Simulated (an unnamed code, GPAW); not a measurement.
# ZnCl2 (model structure): second-harmonic generation and kin

How strongly does ZnCl2 (model structure) double the frequency of light? The cell was made here by substitution or stacking, whether or not such a phase is known. The cell is first relaxed with the unnamed code.

Calculated with GPAW 26.7.0; DFT, RPBE, plane-wave PAW (GPAW data sets), scalar-relativistic, independent-particle second-harmonic generation.

This is a report of a sequence of runs, with most program output left out.

## (1) Set-up

The cell holds 3 atoms: 1 Zn and 2 Cl. Cell: a = 3.845 Å, b = 3.845 Å, c = 29.223 Å, α = 90.0°, β = 90.0°, γ = 90.0°. All Cd replaced by Zn in a single layer of CdCl2. Vacuum lies along c. The height across the vacuum is the one that the program set for its solve, not the one typed.

## (2) Relaxation

Spectra hang on bond lengths, so the cell is first brought to its minimum.

This step: DFT, RPBE, plane-wave PAW, default files, scalar-relativistic, relaxation (unnamed code).

The input, input.yaml:

```yaml
crystal:
  lattice:
    - [3.84510414, 0.0, 0.0]
    - [0.0, 3.84510414, 0.0]
    - [0.0, 0.0, 18.87485745]
  atoms:
    - { symbol: Zn, position: [0.0, 0.0, 0.5] }
    - { symbol: Cl, position: [0.5, 0.0, 0.42817726] }
    - { symbol: Cl, position: [0.0, 0.5, 0.57182274] }
  periodic: [true, true, false]
kpoints:
  mp_grid: { grid: [6, 6, 1] }
scf:
  occupations: { method: fermi_dirac, width: 0.05 }
hamiltonian:
  xc: rpbe
output:
  forces: true
  stress: true
relax:
  f_tol: 0.02
  max_steps: 50
  cell: {}
```

On the command line:

```console
$ dft run input.yaml --threads 1 --pin off --max-ram 4096MiB --backend cpu --events-out ev --progress --plain --runs-dir out
```

It took 23 s on 1 thread of Arm Neoverse V1, shared host; peak memory 0.47 GiB.

With the open boundary the program solves in a cell lengthened to 29.2 Å along the normal; volumes below are of that cell.

Step by step:

```csv
step,energy less that of the first step (eV),largest force component (eV/Å),volume (Å³)
1,0.0000,0.1047,432.05
2,-0.0024,0.0388,430.32
3,-0.0035,0.0142,427.44
4*,-0.0032,0.0142,427.44
```

Relaxation steps marked * repeat the geometry before them on a plane-wave basis chosen anew for their cell, so energy and pressure can jump there.

Forces are held to the 8 operations that the run works with; a distortion that breaks them can't arise in this run.

```csv
cell as run,before,after,change
a (Å),3.845,3.825,-0.5 %
b (Å),3.845,3.825,-0.5 %
```

The atoms that moved most (Å, along periodic axes as changes of fractional coordinates times the final cell, across vacuum about the mean position):

```csv
atom,dx,dy,dz,length
Cl3,0.000,0.000,-0.011,0.011
Cl2,0.000,0.000,0.011,0.011
```

The relaxed structure:

```
Zn Cl
1.0
     3.82453    0.00000    0.00000
     0.00000    3.82453    0.00000
     0.00000    0.00000   29.22258
Zn Cl
1 2
Direct
  0.00000 0.00000 0.32295
  0.50000 0.00000 0.27693
  0.00000 0.50000 0.36897
```

The relaxation ends with a largest force component of 0.014 eV/Å.

## (3) Ground state

The self-consistent density comes first; it also tells whether there is a gap, which decides the occupations and the need for a Drude term.

This step: DFT, RPBE, plane-wave PAW (GPAW data sets), scalar-relativistic, ground state (GPAW 26.7.0).

The cell differs from the one that the last finished run ended in (c 29.223 → 18.875 Å).

The input, gs.py:

```python
from ase import Atoms
from ase.dft.bandgap import bandgap
from gpaw import GPAW, PW, FermiDirac

atoms = Atoms(['Zn', 'Cl', 'Cl'],
              cell=[[3.824533553100, 0.000000000000, 0.000000000000],
                    [0.000000000000, 3.824533553100, 0.000000000000],
                    [0.000000000000, 0.000000000000, 18.874857450000]],
              scaled_positions=[[0.000000000000, 0.000000000000, 0.500000000000],
                                [0.500000000000, 0.000000000000, 0.428750068900],
                                [0.000000000000, 0.500000000000, 0.571249931100]],
              pbc=[True, True, False])
atoms.calc = GPAW(mode=PW(500), xc='RPBE', kpts={'size': (6, 6, 1), 'gamma': True},
                  occupations=FermiDirac(0.05), maxiter=150, txt='gs.txt')
print('energy (eV)', atoms.get_potential_energy())
print('Fermi level (eV)', atoms.calc.get_fermi_level())
print('valence electrons', atoms.calc.get_number_of_electrons())
print('gap (eV)', bandgap(atoms.calc, output=None)[0])
print('direct gap (eV)', bandgap(atoms.calc, direct=True, output=None)[0])
atoms.calc.write('gs.gpw')
```

On the command line:

```console
$ OMP_NUM_THREADS=1 python gs.py
```

Read-outs, printed or worked out from the files:

* energy: -7.565 eV
* Fermi energy: -3.263 eV
* gap on the k-mesh: 4.195 eV
* direct gap on the mesh: 4.195 eV
* electrons: 26

There is a gap, 4.20 eV on this mesh (points off the mesh can give less).

## (4) Momentum matrix elements

Second-order sums need momentum matrix elements between all pairs of bands on a mesh that isn't folded by the point group.

This step: DFT, RPBE, plane-wave PAW (GPAW data sets), scalar-relativistic, bands at fixed density, momentum matrix elements (GPAW 26.7.0).

The input, nlo.py:

```python
from ase.dft.bandgap import bandgap
from gpaw import GPAW, FermiDirac
from gpaw.nlopt.matrixel import make_nlodata

calc = GPAW('gs.gpw').fixed_density(kpts={'size': (14, 14, 1), 'gamma': True}, nbands=32, convergence={'bands': 26},
                                    occupations=FermiDirac(0.001), symmetry={'point_group': False, 'time_reversal': True}, txt='nlo.txt')
print('gap (eV)', bandgap(calc, output=None)[0])
print('direct gap (eV)', bandgap(calc, direct=True, output=None)[0])
print('top band over the Fermi level (eV)', min(calc.get_eigenvalues(kpt=k)[25] for k in range(len(calc.get_ibz_k_points()))) - calc.get_fermi_level())
calc.write('nlo.gpw', mode='all')
make_nlodata('nlo.gpw', ni=0, nf=26).write('mml.npz')
```

On the command line:

```console
$ OMP_NUM_THREADS=1 python nlo.py
```

## (5) Second-harmonic generation

χ(2) couples two photons to one and vanishes in a crystal with a centre of inversion.

This step: DFT, RPBE, plane-wave PAW (GPAW data sets), scalar-relativistic, independent-particle second-harmonic generation (GPAW 26.7.0).

The input, shg.py:

```python
import numpy as np
from gpaw.mpi import world
from gpaw.nlopt.basic import NLOData
from gpaw.nlopt.shg import get_shg

nlodata = NLOData.load('mml.npz', comm=world)
w = np.linspace(0.05, 6, 121)
for pol in ['xxz', 'zxx']:
    x = get_shg(nlodata, freqs=w, eta=0.05, pol=pol, eshift=0.5, gauge='lg', out_name=f'shg_{pol}.npy')
    np.savetxt(f'shg_{pol}.txt', np.c_[w, x[1].real * 1e12, x[1].imag * 1e12], fmt='%.5g', header='eV, Re and Im chi(2) in pm/V')
```

On the command line:

```console
$ OMP_NUM_THREADS=1 python shg.py
```

Numbers from this step:

* largest chi(2) component at low energy: 4.795 nm pm/V
* largest chi(2) at a resonance: 97.76 nm pm/V

The |χ(2)(−2ω;ω,ω)| by pump photon energy; values in nm pm/V:

```csv
pump photon energy (eV),xxz,zxx
0.2,3.16,4.82
0.4,3.23,4.90
0.6,3.34,5.04
0.8,3.52,5.24
1.0,3.76,5.53
1.2,4.09,5.92
1.4,4.54,6.44
1.6,5.17,7.15
1.8,6.08,8.14
2.0,7.50,9.57
2.2,10.2,11.7
2.4,14.7,15.8
2.6,13.8,29.9
2.8,18.4,33.2
3.0,34.4,34.4
3.2,43.9,30.9
3.4,40.2,32.1
3.6,24.5,33.5
3.8,22.5,25.8
4.0,30.1,32.9
4.2,32.8,27.0
4.4,26.9,23.0
4.6,22.8,32.9
4.8,26.4,66.4
5.0,38.9,60.1
5.2,57.4,92.2
5.4,64.7,36.9
5.6,26.5,6.45
5.8,33.2,48.2
6.0,24.6,46.7
```

## (6) Shift current

The shift current is the intrinsic part of the bulk photovoltaic effect.

This step: DFT, RPBE, plane-wave PAW (GPAW data sets), scalar-relativistic, independent-particle shift current (GPAW 26.7.0).

The input, shift.py:

```python
import numpy as np
from ase.units import Ha
from gpaw.mpi import world
from gpaw.nlopt.basic import NLOData
from gpaw.nlopt.shift import get_shift

nlodata = NLOData.load('mml.npz', comm=world)
w = np.linspace(0.0, 8, 121)
for pol in ['xxz', 'zxx']:
    x = get_shift(nlodata, freqs=w, eta=0.1, pol=pol, eshift=0.5 / Ha, Etol=0.01, out_name=f'shift_{pol}.npy')
    np.savetxt(f'shift_{pol}.txt', np.c_[w, x[1].real * 1e6], fmt='%.5g', header='eV, sigma in uA/V^2')
```

On the command line:

```console
$ OMP_NUM_THREADS=1 python shift.py
```

Numbers from this step:

```
largest shift conductivity in size : 3.167 nm uA/V²
```

Shift-current conductivity against photon energy; values in nm uA/V²:

```csv
photon energy (eV),xxz,zxx
0.00,0,0
0.25,-7.3e-5,-3.7e-4
0.50,-1.6e-4,-7.4e-4
0.75,-2.7e-4,-0.00112
1.00,-4.1e-4,-0.00150
1.25,-6.1e-4,-0.00189
1.50,-8.9e-4,-0.00229
1.75,-0.00129,-0.00271
2.00,-0.00184,-0.00315
2.25,-0.00262,-0.00362
2.50,-0.00375,-0.00412
2.75,-0.00537,-0.00467
3.00,-0.00778,-0.00529
3.25,-0.0115,-0.00602
3.50,-0.0173,-0.00695
3.75,-0.0271,-0.00827
4.00,-0.0448,-0.0105
4.25,-0.0821,-0.0157
4.50,-0.185,-0.0374
4.75,-0.714,-0.169
5.00,-2.15,-0.0505
5.25,-3.16,-0.396
5.50,-2.92,-0.455
5.75,-2.07,-0.202
6.00,-1.14,0.373
6.25,1.47,0.785
6.50,2.58,2.13
6.75,2.20,1.99
7.00,1.31,0.428
7.25,2.42,1.07
7.50,0.885,0.0907
7.75,0.643,0.152
8.00,0.655,0.928
```

## (7) Results

```json
{"largest chi(2) component at low energy (second-harmonic generation, zxx, scissors 0.5 eV)": "4.79 nm pm/V", "largest shift conductivity in size (shift current, scissors 0.5 eV)": "3.17 nm uA/V²"}
```

**Reading.** The largest component at low energy is 4.79 nm pm/V with a scissors shift of 0.5 eV; the highest resonance of the components run reaches 98 nm pm/V on the program's fine grid, a height that hangs on mesh and broadening. Heights and fine structure depend on the k-mesh and the broadening typed. These are independent-particle sums without local fields or excitons; the scissors shift is typed, and χ(2) falls as the gap grows. The scripts print values over the cell's volume; the tables give them times the cell height, 1.89 nm. Far below the gap xxz and zxx should agree (Kleinman symmetry); they don't here, so these values are doubtful.

[Machine, clock and banner lines and Python warnings are left out of the logs.]

[Logs are printed without paths, hosts, clocks, repeated set-up lines and the standing remarks that a program may print on its own settings, such as how far it seeks lower states.]

[Hosts, paths, dates, database ids (printed as entryN), source tags and the programs' standing remarks are cut or masked in the printed files.]
